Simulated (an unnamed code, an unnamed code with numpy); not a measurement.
# BN: gap against imposed strain, fitted and tested on a withheld row

System: BN, 1 B and 1 N in the cell. From the study “BN under biaxial strain, [001] free”.

Method: DFT r2SCAN, scalar-relativistic, plane waves, PAW; PAW set soft_1 (unnamed code). Settings shared by all rows: cutoff 500 eV, 8×8×8 k-mesh. Under compression the gap changes by -117 meV for each per cent of compression (line through 5 points, worst residual 1 meV). Under tension the gap changes by -268 meV for each per cent of tension (line through 5 points, worst residual 4 meV). The strain splits the valence top: the next level lies 73 meV below it at -0.5 % and 70 meV below it at +0.5 %. Without spin–orbit coupling, spacings that are not well above its splitting, and the hole masses, are not those of the real crystal. Semilocal functionals usually give gaps that are too small, and light masses that are too light along with them.

In-plane strain imposed, axis [001] free.

Computed values, one withheld:

```tsv
imposed strain	gap (eV)
-0.02	4.7612
-0.015	4.8209
-0.01	4.8794
-0.005	4.9373
0	4.9943
0.005	4.8536
0.01	4.7172
0.015	4.5853
0.02	?
```

**Question.** Fit the rows given and predict the gap at imposed strain = 0.02.

**Law.** Strain of this kind splits degenerate edges, and another branch bounds the gap on each side of zero, so two straight lines meet in a kink at x = 0, where x is the imposed strain. In symbols, E_g = c0 + c1 min(x, 0) + c2 max(x, 0), with gap in eV.

**Fit.** Least squares on 8 rows gives c0 = 4.99347, c1 = 11.541 and c2 = -27.385.

```tsv
imposed strain	computed	fit	computed − fit
-0.02	4.7612	4.76265	-0.00145
-0.015	4.8209	4.82036	0.00054
-0.01	4.8794	4.87806	0.00134
-0.005	4.9373	4.93576	0.00153
0	4.9943	4.99347	0.00083
0.005	4.8536	4.85655	-0.00295
0.01	4.7172	4.71962	-0.00242
0.015	4.5853	4.58270	0.00260
```

The gap moves by -115 meV for each per cent of compression and by -274 meV for each per cent of tension.

**Prediction.** At imposed strain = 0.02 the law predicts 4.44577 eV. The computed value is 4.4576 eV, 0.01183 above the prediction (0.3 % of it). The row lies beyond the fitted rows, so this is an extrapolation. The miss is 6.3 times the rms residual of the fit, 0.00189.

So the prediction fails: the law follows the fitted rows but not this one.

Wall times in the study that this comes from, which may hold more runs than are used here (unnamed code, r2SCAN, BN, 2 atoms, k-mesh 8×8×8, cutoff 500 eV), all on 4 threads of Arm Neoverse V2, shared host:

| run | dense mesh | runs | wall time |
| --- | --- | --- | --- |
| SCF | – | 17 | 0.41 to 3.4 s each |
| cell relaxation | – | 2 | 1.1 to 1.3 s each |
| SCF, dense-mesh levels and bands, from a saved state | 16×16×16 | 1 | 0.86 s |
| SCF and states at listed k-points, from a saved state | – | 17 | 0.57 to 1.2 s each |
| SCF, dense-mesh levels and bands, from a saved state | 12×12×12 | 8 | 1.1 to 1.2 s each |

Each time is that of one step. Some steps read the files of earlier runs, which need not all be listed here.

[Launcher and loader lines and one remark on files are left out of these logs.]

[Logs are printed without paths, hosts, clocks, repeated set-up lines and the standing remarks that a program may print on its own settings, such as how far it seeks lower states.]

[Hosts, paths, dates, database ids (printed as entryN), source tags and the programs' standing remarks are cut or masked in the printed files.]
